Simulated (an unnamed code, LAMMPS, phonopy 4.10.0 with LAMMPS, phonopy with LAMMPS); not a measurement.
# WS2 (Tungstenite): what fitted potentials make of the phonons, part 2 of 4

Wanted: phonons and thermal properties of WS2 (Tungstenite) from fitted potentials, beside DFT.

unnamed code; DFT LDA, scalar-relativistic, plane waves, PAW (first level; the others are named where they enter).

So far. Step 2 (A first look): A gap of 0.97 eV opens on this mesh, so the crystal is taken as an insulator; the start stands at -5.6 GPa. Step 4 (Tight relaxation): The pressure is down to 0.003 GPa, small enough for phonons. The relaxed cell has a = 3.127, c = 12.161 Å (conventional setting).

The database entry behind the starting cell differs from later determinations by our own check (an axis about 1.4 % long against later determinations), so it need not match the best structure at ambient conditions.

**5. Reference phonons by linear response**

Linear response needs no supercell and no finite shift, so it serves as the reference. The field response is left out, so that neither side holds an LO-TO term.

File input.yaml:

```yaml
crystal:
  lattice:
    - [3.1267922652, 0.0, 0.0]
    - [-1.5633961326, 2.707881534, 0.0]
    - [0.0, 0.0, 12.1613379138]
  atoms:
    - { symbol: W, position: [0.3333333333, 0.6666666667, 0.25] }
    - { symbol: W, position: [0.6666666667, 0.3333333333, 0.75] }
    - { symbol: S, position: [0.3333333333, 0.6666666667, 0.6215548413] }
    - { symbol: S, position: [0.6666666667, 0.3333333333, 0.1215548413] }
    - { symbol: S, position: [0.3333333333, 0.6666666667, 0.8784451587] }
    - { symbol: S, position: [0.6666666667, 0.3333333333, 0.3784451587] }
kpoints:
  mp_grid: { grid: [12, 12, 2] }
hamiltonian:
  xc: lda
scf:
  occupations: { method: fixed }
output:
  eigenvalues: true
phonons:
  method: dfpt
  qmesh: [4, 4, 1]
  temperatures: { t_max: 1000, t_step: 50 }
  qpath:
    path:
      - [[0.0, 0.0, 0.0], [0.5, 0.0, 0.0], [0.33333333, 0.33333333, 0.0], [0.0, 0.0, 0.0], [0.0, 0.0, 0.5], [0.5, 0.0, 0.5], [0.33333333, 0.33333333, 0.5], [0.0, 0.0, 0.5]]
      - [[0.5, 0.0, 0.5], [0.5, 0.0, 0.0]]
      - [[0.33333333, 0.33333333, 0.5], [0.33333333, 0.33333333, 0.0]]
    npoints: 12
```

Launch:

```bash
$ dft run input.yaml --threads 2 --pin off --max-ram 5120MiB --backend cpu --events-out ev --progress --plain --runs-dir out
```

Numbers of over 12 decimals in the logs are rounded to 6 here.

Log:

```text
[...]
Crystal: 6 atoms, lattice volume = 102.970 Å³
Basis set: ecut = 420 eV, 2009 PW (Γ), exchange–correlation on 48×48×180 points (8 copies of the dense FFT grid, shifted against one another)
Bands: 32, of which v1, the nominal top of the filled ones, is band 26 counted from 1 (25 counted from 0)
Symmetry: 24 space group operations
k-points: 38 of 288
[...]
SCF iter   1: F=—  HF=-23743.405082 eV  |F-HF|=—  |Δ(HF+E_count)|=         —  Δρ=9.95e-3  dr2=1.51e-1  ethr=1.77e-3  ⟨swp⟩=5.0  Hψ=4885  notcnv=0  defer=111
[...]
SCF iter   9: F=-23743.380905 eV  HF=-23743.380905 eV  |F-HF|=3.64e-12  |Δ(HF+E_count)|=  7.64e-11  Δρ=7.98e-8  dr2=8.14e-12  ethr=1.00e-12  ⟨swp⟩=11.6  Hψ=8040  notcnv=0
SCF 1 converged in 9 iterations: F = -23743.380905 eV  dr2 = 8.14e-12
[...]
NSCF: frozen V_eff on 38 k-points
[...]
DFPT response loops at q = (0, 0, 0) (fractional): preconditioner auto → Resta (q_TF=auto, 2.435 Å⁻¹)  ε∞=8.4 (no band partly filled); β = 1.00, the filter's whole step (`scf.mixing.beta` (0.50) is not read by the response loops at its default; to damp them type it under 1.00, their step now; it binds the ground state too); Broyden in place of MSR1
[...]
SCF converged after 9 iterations
Free energy (F): -23743.380905 eV
[...]
Internal energy: -23743.380905 eV  (E = F + TS)
E sigma→0 (E₀):  -23743.380905 eV
Fermi energy:    12.053703 eV
[...]
--- Band table (eV; the first three rows and the last of 38) ---
  k-point 0: bands = [... 22 lower, 9.8069, 10.6046, 10.6496, 12.0537, 14.3641, 14.3641, 14.3739, 14.3739, ... 2 higher]
  k-point 1: bands = [... 22 lower, 9.7768, 9.7768, 11.7195, 11.7195, 14.3559, 14.3559, 14.3559, 14.3559, ... 2 higher]
  k-point 2: bands = [... 22 lower, 9.8147, 10.6740, 10.7744, 11.8122, 14.2498, 14.2576, 14.3099, 14.3140, ... 2 higher]
  k-point 37: bands = [... 22 lower, 8.8891, 8.8891, 11.3057, 11.3057, 13.3251, 13.3251, 14.4966, 14.4966, ... 2 higher]
--- Phonons (Γ-DFPT): 4 representative perturbations + reference (Σ response iterations 12) ---
  ASR residual: 1.505e-5 → 0.000e0 eV/Å²; symmetrization residual: 7.596e-6 eV/Å²
  ASR residual per site (eV/Å²): 1.50e-5 1.50e-5 1.12e-5 1.12e-5 1.12e-5 1.12e-5
  Γ frequencies (cm⁻¹): 0.00 0.00 0.00 28.07 28.07 43.56 297.45 297.45 299.83 299.83 358.08 358.08 358.10 358.10 418.90 422.76 437.77 441.37
--- Phonons (arbitrary-q DFPT): 4 irreducible q on the 4×4×1 mesh ---
  q = [0.0000, 0.0000, 0.0000] (star 1, of the zone-centre solve; hermiticity 4.50e-7, symmetrization 5.22e-14): -0.00 0.00 0.00 28.07 28.07 43.56 297.45 297.45 299.83 299.83 358.08 358.08 358.10 358.10 418.90 422.76 437.77 441.37
  q = [0.0000, 0.2500, 0.0000] (star 6, 6 solved perturbations on 156 of 288 k-point pairs; hermiticity 4.56e-7, symmetrization 1.58e-14): 80.84 83.81 97.69 101.38 143.69 145.99 311.56 313.97 336.31 339.14 351.79 352.38 358.92 360.15 398.69 401.02 412.35 416.38
[...]
q = [0.2500, 0.2500, 0.0000] (star 6, 4 solved perturbations in 888 linear systems a pass and spin channel, the states on 288 of 288 k-point pairs; hermiticity 3.82e-7, symmetrization 4.87e-12): 135.95 140.06 148.32 150.92 170.16 171.63 336.53 339.34 349.60 354.43 355.83 356.32 361.63 361.85 366.33 367.62 402.69 405.05
  sum rule: each row above includes the acoustic sum rule's correction from the zone centre's row sums; it moved no ω² by more than (0.31 cm⁻¹)²
  mesh force constants: q→R imaginary residual 1.78e-18; ASR residual 1.505e-5 → 0.000e0 eV/Å²; symmetrization residual 3.908e-14 eV/Å²
  interpolated dispersion: 111 rows × 18 modes
  density of states and harmonic sums: on the 24×24×5 q-mesh, interpolated from the force constants of a 4×4×1 supercell (no non-analytic term)
  largest difference from the sums on the solved wave vectors: F 4.65e-2 eV, S 6.26e-5 and C_V 1.61e-5 eV/K
  zero-point energy: 0.317839 eV/cell   skipped modes (ω ≤ 0): 3   left out of the sums: 5.79e-5 of the cell's modes: C_V's classical limit lies that fraction below 3 k_B per atom; for a crystal, a wire or a layer, F and S can be off by more, and a phonons.interpolated_qmesh denser along its periods is the remedy for the sampling
```

It took 5.8 min on 2 threads of Arm Neoverse V2, shared host; peak memory 2.1 GiB; 11 min of CPU time.

Numbers from this step:

* gap on the k-mesh: 0.8434 eV
* sum-rule residual before enforcement: 1.50e-5 eV/Å²
* lowest frequency on the path: 0 cm⁻¹
* share of modes beyond 3i cm⁻¹ on the dense interpolated mesh: 0
* mean frequency: 284.9 cm⁻¹
* Debye temperature (second moment): 571 K
* logarithmic mean frequency: 251.1 cm⁻¹
* highest optical zone-centre mode (no LO-TO term): 441.4 cm⁻¹
* lowest optical zone-centre mode: 28.07 cm⁻¹
* lowest mode on the q mesh (acoustic ones at the zone centre apart): 28.07 cm⁻¹
* zero-point energy per atom: 52.97 meV
* heat capacity at 300 K: 21.02 J/(mol atoms K)
* vibrational entropy at 300 K: 22.41 J/(mol atoms K)

Frequencies (cm⁻¹) at each irreducible wavevector; negative means imaginary. Frequencies by wavevector:

| q (fractions) | star | mode 1 | mode 2 | mode 3 | mode 4 | mode 16 | mode 17 | mode 18 |
| --- | --- | --- | --- | --- | --- | --- | --- | --- |
| 0 0 0 | 1 | 0 | 0 | 0 | 28.07 | 422.8 | 437.8 | 441.4 |
| 0 0.25 0 | 6 | 80.84 | 83.81 | 97.69 | 101.4 | 401 | 412.4 | 416.4 |
| 0 -0.5 0 | 3 | 130.9 | 133.6 | 141.3 | 147.2 | 374.9 | 410.2 | 410.5 |
| 0.25 0.25 0 | 6 | 135.9 | 140.1 | 148.3 | 150.9 | 367.6 | 402.7 | 405.1 |

No LO-TO term; unit eigenvectors of the mass-weighted matrix. Modes at Γ, with each element's share of the kinetic energy:

| mode | frequency (cm⁻¹) | W % | S % |
| --- | --- | --- | --- |
| 1 | 0.0 | 74 | 26 |
| 2 | 0.0 | 74 | 26 |
| 3 | 0.0 | 74 | 26 |
| 4 | 28.1 | 74 | 26 |
| 5 | 28.1 | 74 | 26 |
| 6 | 43.6 | 75 | 25 |
| 7 | 297.5 | 0 | 100 |
| 8 | 297.5 | 0 | 100 |
| 9 | 299.8 | 0 | 100 |
| 10 | 299.8 | 0 | 100 |
| 11 | 358.1 | 26 | 74 |
| 12 | 358.1 | 26 | 74 |
| 13 | 358.1 | 26 | 74 |
| 14 | 358.1 | 26 | 74 |
| 15 | 418.9 | 0 | 100 |
| 16 | 422.8 | 0 | 100 |
| 17 | 437.8 | 26 | 74 |
| 18 | 441.4 | 25 | 75 |

Displacements in mode 4 (28.1 cm⁻¹), the largest set to 1:
```
W1  -0.10  1.00  0.00
W2   0.10 -1.00  0.00
S3   0.10 -0.99  0.00
S4  -0.10  0.99  0.00
S5   0.10 -0.99  0.00
S6  -0.10  0.99  0.00
```

Displacements in mode 10 (299.8 cm⁻¹), the largest set to 1:
```
W1   0.00  0.00  0.00
W2   0.00  0.00  0.00
S3   0.68  1.00  0.00
S4   0.68  1.00  0.00
S5  -0.68 -1.00  0.00
S6  -0.68 -1.00  0.00
```

The lowest mode on the 4×4×1 mesh, acoustic ones at Γ apart, lies at 28 cm⁻¹.

**6. Relaxing the cell, LAMMPS modified Stillinger-Weber (dichalcogenides)**

A level has its own equilibrium cell, which is sought here. A fitted potential has no electrons, so forces cost next to nothing and the supercell can be larger; its curvature is only as good as its fit.

This step: modified Stillinger-Weber (dichalcogenides) interatomic potential (LAMMPS 22 Jul 2025).

File relax.py:

```python
import os
import numpy as np
from ase.io import read, write
from ase.calculators.lammpslib import LAMMPSlib
from ase.constraints import FixSymmetry
from ase.optimize import BFGS
from ase.filters import FrechetCellFilter

def calculator(label):
    return LAMMPSlib(lmpcmds=['pair_style sw/mod maxdelcs 0.25 0.35', 'pair_coeff * * tmd.sw.mod W S'],
                     atom_types={'W': 1, 'S': 2}, lammps_header=['units metal', 'atom_style atomic', 'atom_modify map array sort 0 0'], log_file=label + '.lammps', keep_alive=True)

atoms = read('POSCAR')
atoms.set_constraint(FixSymmetry(atoms, symprec=1e-3))
atoms.calc = calculator('relax')
opt = BFGS(FrechetCellFilter(atoms), trajectory='relax.traj')
if not opt.run(fmax=0.002, steps=80):
    raise RuntimeError('relaxation not converged')
print('cell', atoms.cell.cellpar().round(4), 'volume per atom', round(atoms.get_volume() / len(atoms), 4))
```

File POSCAR:

```
W  S 
 1.0000000000000000
     3.1267922651885169    0.0000000000000000    0.0000000000000000
    -1.5633961325942585    2.7078815340099451    0.0000000000000000
     0.0000000000000000    0.0000000000000000   12.1613379138000006
 W   S  
   2   4
Direct
  0.3333333333333333  0.6666666666666665  0.2500000000000000
  0.6666666666666665  0.3333333333333333  0.7500000000000001
  0.3333333333333333  0.6666666666666665  0.6215548413000000
  0.6666666666666665  0.3333333333333333  0.1215548413000000
  0.3333333333333333  0.6666666666666665  0.8784451586999998
  0.6666666666666665  0.3333333333333333  0.3784451587000001
```

Launch:

```bash
$ python relax.py
```

Log:

```text
[clock times left out]
Step          Energy          fmax
BFGS:    0      -11.417299        0.057829
BFGS:    1      -11.417477        0.031240
BFGS:    2      -11.417556        0.009796
BFGS:    3      -11.417559        0.009077
BFGS:    4      -11.417577        0.002125
BFGS:    5      -11.417577        0.000495
cell [  3.1282   3.1282  12.165   90.      90.     120.    ] volume per atom 17.1823
```

Hardly anything moved in the relaxation; the energy changed by under 0.2 meV an atom.

Worked out from the results:

* volume per atom: 17.18 Å³

Its volume is 0.1 % above that of the first level.

**7. Displaced cells, LAMMPS modified Stillinger-Weber (dichalcogenides) (own cell)**

Moving one atom of a 4×4×1 supercell by 0.02 Å and reading all forces gives a row of force constants; symmetry keeps the number of cells small.

File forces.py:

```python
import os
import numpy as np
from ase.io import read, write
from ase.calculators.lammpslib import LAMMPSlib
from glob import glob

def calculator(label):
    return LAMMPSlib(lmpcmds=['pair_style sw/mod maxdelcs 0.25 0.35', 'pair_coeff * * tmd.sw.mod W S'],
                     atom_types={'W': 1, 'S': 2}, lammps_header=['units metal', 'atom_style atomic', 'atom_modify map array sort 0 0'], log_file=label + '.lammps', keep_alive=True)

forces = []
for name in sorted(glob('POSCAR-*')):
    atoms = read(name, format='vasp')
    atoms.calc = calculator(name.replace('POSCAR', 'disp'))
    forces.append(atoms.get_forces())
    print(name, 'energy', round(atoms.get_potential_energy(), 6), 'eV  largest force', round(float(abs(forces[-1]).max()), 5), 'eV/A', flush=True)
np.save('forces.npy', np.array(forces))
```

File POSCAR:

```
W  S 
 1.0000000000000000
     3.1282075711835535    0.0000000000000000    0.0000000000000000
    -1.5641037855917772    2.7091072249557744    0.0000000000000000
     0.0000000000000000    0.0000000000000000   12.1649783000000031
 W   S  
   2   4
Direct
  0.3333333333333333  0.6666666666666666  0.2500000000000000
  0.6666666666666666  0.3333333333333333  0.7500000000000001
  0.3333333333333333  0.6666666666666666  0.6214131000000002
  0.6666666666666666  0.3333333333333333  0.1214131000000000
  0.3333333333333333  0.6666666666666666  0.8785869000000001
  0.6666666666666666  0.3333333333333333  0.3785869000000000
```

File displace.py:

```python
import phonopy
from phonopy.interface.calculator import read_crystal_structure, write_supercells_with_displacements

cell, info = read_crystal_structure('POSCAR', interface_mode='vasp')
ph = phonopy.Phonopy(cell, supercell_matrix=[4, 4, 1], primitive_matrix='P')
ph.generate_displacements(distance=0.02)
write_supercells_with_displacements('vasp', ph.supercell, ph.supercells_with_displacements)
ph.save('phonopy_disp.yaml')
print(len(ph.supercells_with_displacements), 'displaced supercells of', len(ph.supercell), 'atoms')
```

Launch:

```bash
$ python displace.py
$ python forces.py
```

Log:

```text
POSCAR-001 energy -182.67512 eV  largest force 0.51422 eV/A
POSCAR-002 energy -182.678027 eV  largest force 0.28974 eV/A
POSCAR-003 energy -182.678085 eV  largest force 0.27885 eV/A
```

The largest force components lie between 0.28 and 0.51 eV/Å.

**8. Force constants by phonopy, LAMMPS modified Stillinger-Weber (dichalcogenides) (own cell)**

Forces over shifts give the constants, symmetry fills in the rest, and the drift of the forces is removed so that the acoustic modes vanish at Γ. Only wavevectors that fit the supercell are exact.

File phonons.py:

```python
import numpy as np
import phonopy

ph = phonopy.load('phonopy_disp.yaml', produce_fc=False, is_nac=False)
f = np.load('forces.npy')
ph.forces = f - f.mean(axis=1, keepdims=True)
ph.produce_force_constants()
ph.symmetrize_force_constants()
ph.run_mesh([4, 4, 1], is_gamma_center=True)
for q, w, x in zip(ph.mesh.qpoints, ph.mesh.weights, ph.mesh.frequencies):
    print('q', np.round(q, 4), 'weight', w, 'THz', np.round(x, 3))
ph.run_mesh([15, 15, 15], is_gamma_center=True)
ph.run_thermal_properties(temperatures=[100, 300], cutoff_frequency=0.05)
for t, F, S, C in zip(*ph.thermal_properties.thermal_properties):
    print(f'T {t:.0f} K  F {F:.3f} kJ/mol  S {S:.3f} J/K/mol  Cv {C:.3f} J/K/mol')
```

Launch:

```bash
$ python phonons.py
```

Log:

```text
q [0. 0. 0.] weight 1 THz [-0.    -0.    -0.     0.     0.     0.     8.301  8.301  8.301  8.301
 10.495 10.495 10.496 10.496 13.838 13.838 14.579 14.579]
q [0.25 0.   0.  ] weight 6 THz [ 2.513  2.513  2.745  2.745  4.283  4.283  8.449  8.449  9.598  9.598
 10.289 10.289 10.349 10.349 13.5   13.5   13.576 13.576]
q [-0.5  0.   0. ] weight 3 THz [ 3.983  3.983  5.243  5.243  5.942  5.942  8.594  8.594 10.038 10.038
 10.194 10.194 10.608 10.608 12.186 12.186 13.039 13.039]
q [0.25 0.25 0.  ] weight 6 THz [ 4.683  4.683  4.728  4.728  5.465  5.465  9.107  9.107  9.732  9.732
 10.274 10.274 10.793 10.793 11.971 11.971 13.08  13.08 ]
T 100 K  F 29.645 kJ/mol  S 33.113 J/K/mol  Cv 52.436 J/K/mol
T 300 K  F 12.423 kJ/mol  S 134.386 J/K/mol  Cv 125.597 J/K/mol
```

Worked out from the results:

* mean frequency: 287 cm⁻¹
* Debye temperature (second moment): 578 K
* logarithmic mean frequency: 250.6 cm⁻¹
* highest optical zone-centre mode (no LO-TO term): 486.3 cm⁻¹
* lowest optical zone-centre mode: 0 cm⁻¹
* lowest mode on the q mesh (acoustic ones at the zone centre apart): 0 cm⁻¹
* zero-point energy per atom: 53.33 meV
* heat capacity at 300 K: 20.97 J/(mol atoms K)
* vibrational entropy at 300 K: 22.56 J/(mol atoms K)

No LO-TO term; unit eigenvectors of the mass-weighted matrix. The modes at Γ (shares of kinetic energy by element, %):

| mode | frequency (cm⁻¹) | W % | S % |
| --- | --- | --- | --- |
| 1 | 0.0 | 74 | 26 |
| 2 | 0.0 | 74 | 26 |
| 3 | 0.0 | 74 | 26 |
| 4 | 0.0 | 74 | 26 |
| 5 | 0.0 | 74 | 26 |
| 6 | 0.0 | 74 | 26 |
| 7 | 276.9 | 0 | 100 |
| 8 | 276.9 | 0 | 100 |
| 9 | 276.9 | 0 | 100 |
| 10 | 276.9 | 0 | 100 |
| 11 | 350.1 | 26 | 74 |
| 12 | 350.1 | 26 | 74 |
| 13 | 350.1 | 26 | 74 |
| 14 | 350.1 | 26 | 74 |
| 15 | 461.6 | 0 | 100 |
| 16 | 461.6 | 0 | 100 |
| 17 | 486.3 | 26 | 74 |
| 18 | 486.3 | 26 | 74 |

Displacements in mode 8 (276.9 cm⁻¹), the largest set to 1:
```
W1   0.00  0.00  0.00
W2   0.00  0.00  0.00
S3   0.37  1.00  0.00
S4   0.02 -0.03  0.00
S5  -0.37 -1.00  0.00
S6  -0.02  0.03  0.00
```

Displacements in mode 12 (350.1 cm⁻¹), the largest set to 1:
```
W1   0.03 -0.35  0.00
W2   0.03 -0.35  0.00
S3  -0.08  1.00  0.00
S4  -0.08  1.00  0.00
S5  -0.08  1.00  0.00
S6  -0.08  1.00  0.00
```

Frequencies (cm⁻¹) at each irreducible wavevector; negative means imaginary. Frequencies by wavevector:

| q (fractions) | star | mode 1 | mode 2 | mode 3 | mode 4 | mode 16 | mode 17 | mode 18 |
| --- | --- | --- | --- | --- | --- | --- | --- | --- |
| 0 0 0 | 1 | 0 | 0 | 0 | 0 | 461.6 | 486.3 | 486.3 |
| 0.25 0 0 | 6 | 83.82 | 83.82 | 91.55 | 91.55 | 450.3 | 452.8 | 452.8 |
| -0.5 0 0 | 3 | 132.9 | 132.9 | 174.9 | 174.9 | 406.5 | 434.9 | 434.9 |
| 0.25 0.25 0 | 6 | 156.2 | 156.2 | 157.7 | 157.7 | 399.3 | 436.3 | 436.3 |

Phonopy, no LO-TO term. Phonon branches along the path, in cm⁻¹:

| point | branch 1 | branch 2 | branch 3 | branch 4 | branch 15 | branch 16 | branch 17 | branch 18 |
| --- | --- | --- | --- | --- | --- | --- | --- | --- |
| Γ | 0 | 0 | 0 | 0 | 462 | 462 | 486 | 486 |
| halfway | 84 | 84 | 92 | 92 | 450 | 450 | 453 | 453 |
| M | 133 | 133 | 175 | 175 | 406 | 406 | 435 | 435 |
| halfway | 154 | 154 | 171 | 171 | 395 | 395 | 433 | 433 |
| K | 172 | 172 | 175 | 175 | 379 | 379 | 430 | 430 |
| halfway | 101 | 101 | 113 | 113 | 439 | 439 | 450 | 450 |
| Γ | 0 | 0 | 0 | 0 | 462 | 462 | 486 | 486 |
| halfway | 0 | 0 | 0 | 0 | 462 | 462 | 486 | 486 |
| A | 0 | 0 | 0 | 0 | 462 | 462 | 486 | 486 |
| halfway | 84 | 84 | 92 | 92 | 450 | 450 | 453 | 453 |
| L | 133 | 133 | 175 | 175 | 406 | 406 | 435 | 435 |
| halfway | 154 | 154 | 171 | 171 | 395 | 395 | 433 | 433 |
| H | 172 | 172 | 175 | 175 | 379 | 379 | 430 | 430 |
| halfway | 101 | 101 | 113 | 113 | 439 | 439 | 450 | 450 |
| A | 0 | 0 | 0 | 0 | 462 | 462 | 486 | 486 |
| jump to L | 133 | 133 | 175 | 175 | 406 | 406 | 435 | 435 |
| halfway | 133 | 133 | 175 | 175 | 406 | 406 | 435 | 435 |
| M | 133 | 133 | 175 | 175 | 406 | 406 | 435 | 435 |
| jump to H | 172 | 172 | 175 | 175 | 379 | 379 | 430 | 430 |
| halfway | 172 | 172 | 175 | 175 | 379 | 379 | 430 | 430 |
| K | 172 | 172 | 175 | 175 | 379 | 379 | 430 | 430 |

The phonon density of states has structure finer than the step of the table below, so its rows give means over 10 cm⁻¹, whole bins alone (the curve runs from -10 to 511 cm⁻¹). Peaks (cm⁻¹: height): S 284.9: 0.0982, 340.5: 0.182, 435.6: 0.0941; W 137.4: 0.0457, 170.2: 0.0656, 189.8: 0.0578, 343.8: 0.0278.

Phonopy on the run's constants, 21x21x5 mesh, Gaussian sigma 3.7 cm-1. Table of phonon density of states by wavenumber; means over each step; values in 1/cm⁻¹/cell:

| wavenumber (cm⁻¹) | S | W |
| --- | --- | --- |
| 0 | 7.4e-4 | 0.00207 |
| 10 | 0.00135 | 0.00368 |
| 20 | 0.00186 | 0.00499 |
| 30 | 0.00269 | 0.00726 |
| 40 | 0.00263 | 0.00689 |
| 50 | 0.00346 | 0.00956 |
| 60 | 0.00392 | 0.0107 |
| 70 | 0.00384 | 0.0109 |
| 80 | 0.00553 | 0.0162 |
| 90 | 0.00455 | 0.0137 |
| 100 | 0.00656 | 0.0210 |
| 110 | 0.00627 | 0.0216 |
| 120 | 0.00792 | 0.0291 |
| 130 | 0.00910 | 0.0378 |
| 140 | 0.00935 | 0.0412 |
| 150 | 0.00830 | 0.0389 |
| 160 | 0.01000 | 0.0477 |
| 170 | 0.0122 | 0.0592 |
| 180 | 0.00415 | 0.0383 |
| 190 | 0.00292 | 0.0510 |
| 200 | 7.6e-4 | 0.0196 |
| 210 | 1.3e-5 | 4.9e-4 |
| 220 | 0 | 0 |
| 230 | 0 | 0 |
| 240 | 0 | 0 |
| 250 | 0 | 0 |
| 260 | 1.1e-5 | 0 |
| 270 | 0.00699 | 3.3e-6 |
| 280 | 0.0693 | 2.1e-4 |
| 290 | 0.0771 | 0.00120 |
| 300 | 0.0389 | 0.00212 |
| 310 | 0.0315 | 0.00276 |
| 320 | 0.0529 | 0.00492 |
| 330 | 0.0918 | 0.0121 |
| 340 | 0.164 | 0.0240 |
| 350 | 0.126 | 0.0196 |
| 360 | 0.0551 | 0.00420 |
| 370 | 0.0147 | 0.00105 |
| 380 | 0.00851 | 3.0e-4 |
| 390 | 0.0169 | 0.00129 |
| 400 | 0.0265 | 0.00337 |
| 410 | 0.0293 | 0.00463 |
| 420 | 0.0205 | 0.00360 |
| 430 | 0.0569 | 0.00424 |
| 440 | 0.0806 | 0.00478 |
| 450 | 0.0605 | 0.00409 |
| 460 | 0.0423 | 0.00338 |
| 470 | 0.0117 | 0.00298 |
| 480 | 0.00789 | 0.00264 |
| 490 | 0.00203 | 7.0e-4 |
| 500 | 2.0e-5 | 5.6e-6 |

Harmonic thermodynamic functions per atom, summed by phonopy over a mesh off the zone centre; melting is ignored. Thermodynamic functions:

| T (K) | F_vib (meV/atom) | S (J/mol-atom/K) | C_V (J/mol-atom/K) |
| --- | --- | --- | --- |
| 0 | 53.33 | 0 | 0 |
| 50 | 52.99 | 1.791 | 3.107 |
| 100 | 51.12 | 5.644 | 8.776 |
| 200 | 40.54 | 14.73 | 17.37 |
| 300 | 21.06 | 22.56 | 20.97 |
| 400 | -5.7 | 28.84 | 22.56 |
| 500 | -38.33 | 33.97 | 23.37 |
| 600 | -75.83 | 38.28 | 23.83 |
| 700 | -117.5 | 41.98 | 24.12 |
| 800 | -162.7 | 45.21 | 24.31 |
| 900 | -211.1 | 48.08 | 24.44 |
| 1000 | -262.2 | 50.66 | 24.53 |

The highest mode goes from 441 cm⁻¹ in the first level to 486 cm⁻¹, in a cell 0.1 % larger. More than three modes vanish at Γ: this model has no forces between some parts of the cell, so their spacing is that of the start.

[end of part 2 of 4]

[Host names and launcher messages were left out of these logs when they were recorded.]

[Logs are printed without paths, hosts, clocks, repeated set-up lines and the standing remarks that a program may print on its own settings, such as how far it seeks lower states.]

[Hosts, paths, dates, database ids (printed as entryN), source tags and the programs' standing remarks are cut or masked in the printed files.]
